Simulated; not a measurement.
# Bands by layer and vacuum level of the (110) face of rock-salt TaC (16-atom slab), part 3 of 3

How far below the vacuum do the levels of the (110) face of rock-salt TaC (16-atom slab) lie, and where along the normal do they sit?

DFT, PBE, plane-wave PAW, default files, scalar-relativistic (the session's first sound run).

So far, work function, upper face (eV): step 3 (relaxation) 4.08; step 4 (bands by layer) 4.11.

**5. With spin–orbit coupling**

This step: DFT, PBE, plane-wave PAW, default files, with spin-orbit coupling.

Spin–orbit coupling splits and shifts levels of heavy atoms, so the bands are solved again with spinors.

Contents of input.yaml:

```yaml
crystal:
  lattice:
    - [4.446, 0.0, 0.0]
    - [0.0, 3.1437967492, 0.0]
    - [0.0, 0.0, 25.003288622]
  atoms:
    - { symbol: Ta, position: [1.0, 0.0, 0.7144531739] }
    - { symbol: C, position: [0.5, 0.0, 0.7223106214] }
    - { symbol: C, position: [1.0, 0.5, 0.6591530576] }
    - { symbol: Ta, position: [0.5, 0.5, 0.6622041624] }
    - { symbol: C, position: [0.5, 0.0, 0.5946570684] }
    - { symbol: Ta, position: [1.0, 0.0, 0.5945778178] }
    - { symbol: C, position: [1.0, 0.5, 0.531433833] }
    - { symbol: Ta, position: [0.5, 0.5, 0.531433833] }
    - { symbol: C, position: [0.5, 0.0, 0.468566167] }
    - { symbol: Ta, position: [1.0, 0.0, 0.468566167] }
    - { symbol: C, position: [1.0, 0.5, 0.4053429316] }
    - { symbol: Ta, position: [0.5, 0.5, 0.4054221822] }
    - { symbol: C, position: [0.5, 0.0, 0.3408469424] }
    - { symbol: Ta, position: [1.0, 0.0, 0.3377958376] }
    - { symbol: C, position: [1.0, 0.5, 0.2776893786] }
    - { symbol: Ta, position: [0.5, 0.5, 0.2855468261] }
kpoints:
  mp_grid: { grid: [8, 12, 1] }
  band_path:
    path:
      - [0.5, 0.0, 0.0]
      - [0.0, 0.0, 0.0]
      - [0.0, 0.5, 0.0]
      - [0.5, 0.5, 0.0]
      - [0.5, 0.0, 0.0]
    npoints: 15
scf:
  occupations: { method: fermi_dirac, width: 0.05 }
  n_extra_bands: 26
hamiltonian:
  xc: pbe
  pseudopotentials: { kind: paw_fr }
output:
  forces: true
  write_potential: true
  volumetric_format: []
  fatbands: true
magnetization:
  noncollinear: true
  spin_orbit: true
```

Launch:

```bash
$ dft run input.yaml --threads 4 --pin off --max-ram 14336MiB --backend cpu --events-out ev --progress --plain --runs-dir out
```

Wall time 17 min (4 threads of Arm Neoverse V1, shared host); peak memory 4.9 GiB; 69 min of CPU time.

Numbers from this step:

* free energy: -81649.7987 eV
* energy at zero smearing: -81649.7750 eV
* smearing term TS: 0.04733 eV
* Fermi energy: 7.992 eV
* work function, upper face: 4.128 eV
* work function, lower face: 4.128 eV

The electronic bands at the labelled points (eV, zero at the Fermi level; # counts the bands kept):

```tsv
point	#27	#28	#33	#34	#35	#36	#37	#38
X	-1.64	-1.64	0.67	0.67	0.67	0.67	1.39	1.39
0.47 of the way	-1.31	-1.31	0.42	0.42	0.46	0.46	0.69	0.69
Γ	-0.93	-0.93	-0.37	-0.37	-0.22	-0.22	-0.12	-0.12
0.47 of the way	-0.94	-0.94	-0.45	-0.45	-0.19	-0.19	0.04	0.04
Y	-1.16	-1.16	-0.28	-0.28	-0.28	-0.28	1.00	1.00
0.47 of the way	-0.94	-0.94	0.09	0.09	0.10	0.10	1.10	1.10
S	0.15	0.15	1.72	1.72	1.72	1.72	1.89	1.89
0.47 of the way	-0.64	-0.64	1.10	1.10	1.15	1.15	1.54	1.54
X	-1.64	-1.64	0.67	0.67	0.67	0.67	1.39	1.39
```

Side by side:

```tsv
quantity	this run	base run	difference
work function, upper face (eV)	4.1277	4.1124	0.0153
work function, lower face (eV)	4.1277	4.1124	0.0153
```

Of the bands kept, 14 cross the Fermi level on this path (spinor bands, one electron each).

**6. Core levels by total-energy differences**

This step: DFT, PBE, plane-wave PAW, default files, scalar-relativistic.

System of this step: TaC. The cell holds 32 atoms: 16 Ta and 16 C. Cell: a = 4.446 Å, b = 6.288 Å, c = 25.003 Å, α = 90.0°, β = 90.0°, γ = 90.0°. It derives from TaC. How the cell was made: stoichiometric; both faces alike. Regions: L1, 4 atoms (2 C and 2 Ta); L2, 4 atoms (2 Ta and 2 C); L3, 4 atoms (2 Ta and 2 C); mid, 8 atoms (4 C and 4 Ta); rest, 12 atoms (6 C and 6 Ta). Vacuum lies along c.

XPS shifts tell sites apart. Each chosen atom gets a core hole in a self-consistent pass of its own, in a cell repeated 1×2×1 to part the hole from its images.

Contents of input.yaml:

```yaml
crystal:
  lattice:
    - [4.446, 0.0, 0.0]
    - [0.0, 6.2875934984, 0.0]
    - [0.0, 0.0, 25.003288622]
  atoms:
    - { symbol: Ta_h, position: [1.0, 0.0, 0.7144531739] }
    - { symbol: Ta, position: [1.0, 0.5, 0.7144531739] }
    - { symbol: C_h, position: [0.5, 0.0, 0.7223106214] }
    - { symbol: C, position: [0.5, 0.5, 0.7223106214] }
    - { symbol: C_h, position: [1.0, 0.25, 0.6591530576] }
    - { symbol: C, position: [1.0, 0.75, 0.6591530576] }
    - { symbol: Ta_h, position: [0.5, 0.25, 0.6622041624] }
    - { symbol: Ta, position: [0.5, 0.75, 0.6622041624] }
    - { symbol: C_h, position: [0.5, 0.0, 0.5946570684] }
    - { symbol: C, position: [0.5, 0.5, 0.5946570684] }
    - { symbol: Ta_h, position: [1.0, 0.0, 0.5945778178] }
    - { symbol: Ta, position: [1.0, 0.5, 0.5945778178] }
    - { symbol: C_h, position: [1.0, 0.25, 0.531433833] }
    - { symbol: C, position: [1.0, 0.75, 0.531433833] }
    - { symbol: Ta, position: [0.5, 0.25, 0.531433833] }
    - { symbol: Ta, position: [0.5, 0.75, 0.531433833] }
    - { symbol: C, position: [0.5, 0.0, 0.468566167] }
    - { symbol: C, position: [0.5, 0.5, 0.468566167] }
    - { symbol: Ta, position: [1.0, 0.0, 0.468566167] }
    - { symbol: Ta, position: [1.0, 0.5, 0.468566167] }
    - { symbol: C, position: [1.0, 0.25, 0.4053429316] }
    - { symbol: C, position: [1.0, 0.75, 0.4053429316] }
    - { symbol: Ta, position: [0.5, 0.25, 0.4054221822] }
    - { symbol: Ta, position: [0.5, 0.75, 0.4054221822] }
    - { symbol: C, position: [0.5, 0.0, 0.3408469424] }
    - { symbol: C, position: [0.5, 0.5, 0.3408469424] }
    - { symbol: Ta, position: [1.0, 0.0, 0.3377958376] }
    - { symbol: Ta, position: [1.0, 0.5, 0.3377958376] }
    - { symbol: C, position: [1.0, 0.25, 0.2776893786] }
    - { symbol: C, position: [1.0, 0.75, 0.2776893786] }
    - { symbol: Ta, position: [0.5, 0.25, 0.2855468261] }
    - { symbol: Ta, position: [0.5, 0.75, 0.2855468261] }
kpoints:
  mp_grid: { grid: [8, 6, 1] }
scf:
  occupations: { method: fermi_dirac, width: 0.05 }
  n_extra_bands: 13
hamiltonian:
  xc: pbe
  pseudopotentials: { kind: paw }
output:
  forces: true
  write_potential: true
  volumetric_format: []
  core_levels:
    shells: { C_h: "1s", Ta_h: "4f" }
    counted_from: fermi_level
    add_spin: false
```

It took 18 min on 4 threads; peak memory 3.2 GiB.

Numbers from this step:

| Quantity | Value |
| --- | --- |
| free energy | -162938.7524 eV |
| energy at zero smearing | -162938.7076 eV |
| smearing term TS | 0.08971 eV |
| Fermi energy | 7.999 eV |
| symmetry operations | 2 |
| work function, upper face | 4.112 eV |
| work function, lower face | 4.112 eV |

Levels are total-energy differences with one electron taken from the core. The electron goes to the Fermi level, so the difference is a binding energy from E_F. The hole's nearest image is 4.4 Å away, and the holes carry no spin, so absolute levels are rough.

```tsv
atom	region	shell	level (eV)	shift (eV)	j lines (eV)	doubts
Ta1	layer 1	4f	23.81	-0.68	24.89 / 23.00	dataset error 0.25 eV
C3	layer 1	1s	281.35	-1.20	-	-
C5	layer 2	1s	282.75	+0.20	-	-
Ta7	layer 2	4f	24.24	-0.25	25.32 / 23.43	dataset error 0.25 eV
C9	layer 3	1s	282.38	-0.18	-	-
Ta11	layer 3	4f	24.49	+0.00	25.57 / 23.68	dataset error 0.25 eV
C13	middle	1s	282.55	+0.00	-	-
```

Levels of p, d and f shells are means over their two j lines, weighted by degeneracy; the splitting comes from the atom's own solve. Shifts count from the last listed atom of each element.

The Ta 4f lines of the listed atoms alone (other atoms of the cell aren't counted), as Gaussians 0.8 eV wide, no depth weighting. Table of intensity by Ta 4f level; read off at these points:

Ta 4f level (eV), intensity (%) and a bar:
```
    21.60          0 
    21.80          0 
    22.00          1 
    22.20          3 #
    22.40         10 ###
    22.60         25 #######
    22.80         48 ##############
    23.00         72 ######################
    23.20         91 ###########################
    23.40        100 ##############################
    23.60         93 ############################
    23.80         70 #####################
    24.00         41 ############
    24.20         22 #######
    24.40         18 ######
    24.60         29 #########
    24.80         46 ##############
    25.00         62 ###################
    25.20         73 ######################
    25.32         75 #######################
    25.40         74 ######################
    25.60         61 ##################
    25.80         40 ############
    26.00         20 ######
    26.20          7 ##
    26.40          2 #
    26.60          0 
    26.80          0 
    27.00          0
```

The C 1s lines of the listed atoms alone (other atoms of the cell aren't counted), as Gaussians 0.8 eV wide, no depth weighting. Table of intensity by C 1s level; read off at these points:

```tsv
C 1s level (eV)	intensity (%)
280.00	0.0132
280.20	0.116
280.40	0.722
280.60	3.16
280.80	9.80
281.00	21.5
281.20	33.4
281.36	37.3
281.40	37.2
281.60	31.8
281.80	28.2
282.00	39.0
282.20	65.2
282.40	91.8
282.56	100.0
282.60	99.4
282.80	81.6
283.00	50.6
283.20	23.5
283.40	8.06
283.60	2.03
283.80	0.371
284.00	0.0488
284.20	0.00459
```

**7. Spin texture**

This step: DFT, PBE, plane-wave PAW, default files, with spin-orbit coupling.

System of this step: TaC. The cell holds 16 atoms: 8 Ta and 8 C. Its edges and angles: a = 4.446 Å, b = 3.144 Å, c = 25.003 Å, α = 90.0°, β = 90.0°, γ = 90.0°. It derives from TaC. How the cell was made: stoichiometric; both faces alike. Regions: L1, 2 atoms (1 C and 1 Ta); L2, 2 atoms (1 Ta and 1 C); L3, 2 atoms (1 Ta and 1 C); mid, 4 atoms (2 C and 2 Ta); rest, 6 atoms (3 C and 3 Ta). Vacuum lies along c.

Spinor states on a small grid round the zone centre. With an inversion centre and no moments every level is a pair of opposite spins, so no net spin is expected.

Contents of input.yaml:

```yaml
crystal:
  lattice:
    - [4.446, 0.0, 0.0]
    - [0.0, 3.1437967492, 0.0]
    - [0.0, 0.0, 25.003288622]
  atoms:
    - { symbol: Ta, position: [1.0, 0.0, 0.7144531739] }
    - { symbol: C, position: [0.5, 0.0, 0.7223106214] }
    - { symbol: C, position: [1.0, 0.5, 0.6591530576] }
    - { symbol: Ta, position: [0.5, 0.5, 0.6622041624] }
    - { symbol: C, position: [0.5, 0.0, 0.5946570684] }
    - { symbol: Ta, position: [1.0, 0.0, 0.5945778178] }
    - { symbol: C, position: [1.0, 0.5, 0.531433833] }
    - { symbol: Ta, position: [0.5, 0.5, 0.531433833] }
    - { symbol: C, position: [0.5, 0.0, 0.468566167] }
    - { symbol: Ta, position: [1.0, 0.0, 0.468566167] }
    - { symbol: C, position: [1.0, 0.5, 0.4053429316] }
    - { symbol: Ta, position: [0.5, 0.5, 0.4054221822] }
    - { symbol: C, position: [0.5, 0.0, 0.3408469424] }
    - { symbol: Ta, position: [1.0, 0.0, 0.3377958376] }
    - { symbol: C, position: [1.0, 0.5, 0.2776893786] }
    - { symbol: Ta, position: [0.5, 0.5, 0.2855468261] }
kpoints:
  mp_grid: { grid: [8, 12, 1] }
  band_path:
    path:
      - [-0.1061404, -0.0750526, 0.0]
      - [-0.0796053, -0.0750526, 0.0]
      - [-0.0530702, -0.0750526, 0.0]
      - [-0.0265351, -0.0750526, 0.0]
      - [0.0, -0.0750526, 0.0]
      - [0.0265351, -0.0750526, 0.0]
      # [... 73 more points ...]
      - [0.0796053, 0.0750526, 0.0]
      - [0.1061404, 0.0750526, 0.0]
    npoints: 1
scf:
  occupations: { method: fermi_dirac, width: 0.05 }
  n_extra_bands: 26
hamiltonian:
  xc: pbe
  pseudopotentials: { kind: paw_fr }
output:
  forces: true
  write_potential: true
  volumetric_format: []
  fatbands: true
magnetization:
  noncollinear: true
  spin_orbit: true
```

Run time: 21 min. Hardware: 4 threads; peak memory 5.6 GiB; 84 min of CPU time.

This step gave:

| Item | Value |
| --- | --- |
| free energy | -81649.7987 eV |
| energy at zero smearing | -81649.7750 eV |
| smearing term TS | 0.04733 eV |
| Fermi energy | 7.992 eV |
| symmetry operations | 8 |
| work function, upper face | 4.128 eV |
| work function, lower face | 4.128 eV |

The spin that the program lists for each member of a degenerate pair is arbitrary, and the pair's sum vanishes, so no texture is drawn.

**8. Other settings**

This step: DFT, PBE, plane-wave PAW, default files, scalar-relativistic; changed: kpoints.mp_grid.grid = [4, 6, 1], scf.occupations.method = "methfessel_paxton", scf.occupations.width = 0.005, total_charge = -1.

Other settings are tried.

Changes to input.yaml since step 7:

```diff
@@ -23,21 +23,9 @@
 kpoints:
-  mp_grid: { grid: [8, 12, 1] }
-  band_path:
-    path:
-      - [-0.1061404, -0.0750526, 0.0]
-      - [-0.0796053, -0.0750526, 0.0]
-      - [-0.0530702, -0.0750526, 0.0]
-      - [-0.0265351, -0.0750526, 0.0]
-      - [0.0, -0.0750526, 0.0]
-      - [0.0265351, -0.0750526, 0.0]
-      # [... 73 more points ...]
-      - [0.0796053, 0.0750526, 0.0]
-      - [0.1061404, 0.0750526, 0.0]
-    npoints: 1
+  mp_grid: { grid: [4, 6, 1] }
 scf:
-  occupations: { method: fermi_dirac, width: 0.05 }
-  n_extra_bands: 26
+  occupations: { method: methfessel_paxton, width: 0.005 }
+  n_extra_bands: 13
 hamiltonian:
   xc: pbe
-  pseudopotentials: { kind: paw_fr }
+  pseudopotentials: { kind: paw }
 output:
@@ -46,5 +34,7 @@
   volumetric_format: []
-  fatbands: true
-magnetization:
-  noncollinear: true
-  spin_orbit: true
+  dos:
+    projected: true
+    de: 0.05
+    e_range: [-30, 12]
+    method: { smearing: { sigma: 0.15, scheme: gaussian } }
+total_charge: -1
```

Run time: 37 s. Hardware: 4 threads; peak memory 1.1 GiB; 2.4 min of CPU time.

Residual by cycle:

cycle, log10 residual and a bar from the least value:
```
        1        3.9 ##############################
        6        1.8 ########################
       11        2.3 ##########################
       16        0.4 #####################
       21        0.0 ###################
       26        0.2 ####################
       30        0.0 ###################
       35       -1.7 ###############
       40       -2.4 #############
       45       -2.5 #############
       50       -6.3 ###
       55       -7.2
```

The run finished with changed settings (kpoints.mp_grid.grid = [4, 6, 1], scf.occupations.method = "methfessel_paxton", scf.occupations.width = 0.005 and total_charge = -1); it serves as a test.

The two runs compared:

```tsv
quantity	this run	sound run	difference
free energy (eV)	-81460.61	-81469.38	8.77
energy at zero smearing (eV)	-81460.61	-81469.35	8.75
smearing term TS (eV)	8.341e-5	0.044855	-0.0448
Fermi energy (eV)	8.8358	7.9987	0.837
gap by band count (eV)	-2.1923	-1.9801	-0.212
share of occupied states in no projected shell (of the occupied states in the window)	0.01	0.0071	0.0029
DOS at the Fermi level (states/eV/cell)	8.1926	5.649	2.54
work function, upper face (eV)	1.7017	4.1124	-2.41
work function, lower face (eV)	1.7017	4.1124	-2.41
```

One result that differs is the work function, upper face, 1.70 eV against 4.11 eV.

**9. Summary of results**

```yaml
work_function: 4.11 eV
ta_5d_centre_of_the_filled_part_above_minus_10_ev_from_the_plotted_curve_middle: -4.21 eV
ta_5d_centre_of_the_filled_part_above_minus_10_ev_from_the_plotted_curve_layer_1: -3.02 eV
ta_5d_centre_of_the_filled_part_above_minus_10_ev_from_the_plotted_curve_layer_3: -4.08 eV
ta_core_shifts_among_the_listed_atoms_from_the_last_listed_one: -0.68 to +0.00 eV
c_core_shifts_among_the_listed_atoms_from_the_last_listed_one: -1.20 to +0.20 eV
```

What this shows: The Fermi level of the (110) face of rock-salt TaC (16-atom slab) lies 4.11 eV below the vacuum. Only the strongest levels a point were stored, too few to count surface states. Core shifts: Ta -0.68 to +0.00 eV; C -1.20 to +0.20 eV. Among the sites run, the most bound Ta 4f level is that of Ta11 (layer 3), bonded to 6 C; the least bound, 0.68 eV shallower, that of Ta1 (layer 1), bonded to 4 C. That is the order that electronegative neighbours give as a rule, though screening of the hole enters too. Among the sites run, the most bound C 1s level is that of C5 (layer 2), bonded to 6 Ta; the least bound, 1.40 eV shallower, that of C3 (layer 1), bonded to 4 Ta. Electronegativity alone would give the other order, so something outweighs it here, such as the screening of the hole. At 21.2 eV the valence spectrum has its highest listed peaks within 10.8 eV at 0.2 eV (Ta 5d), 1.2 eV (Ta 5d) and 4.8 eV (Ta 5d). At 1486.7 eV the valence spectrum has its highest listed peaks within 15.9 eV at 0.2 eV (Ta 5d), 1.2 eV (Ta 5d), 4.8 eV (Ta 5d) and 11.7 eV (Ta 5d). The shell named is the one with most of the intensity, cross sections included, not always the one with most states there. With spin-orbit coupling on, the work function stays within 0.02 eV. The slab's own atoms span 11.1 Å, so bulk bands appear as a few quantum-well levels, and states of the two faces can mix.

[Logs are printed without paths, hosts, clocks, repeated set-up lines and the standing remarks that a program may print on its own settings, such as how far it seeks lower states.]

[Hosts, paths, dates, database ids (printed as entryN), source tags and the programs' standing remarks are cut or masked in the printed files.]

[Maps of the electrostatic potential energy from the program leave out the sawtooth potential of an applied field or a dipole correction, so their vacuum need not be flat; work functions include it.]
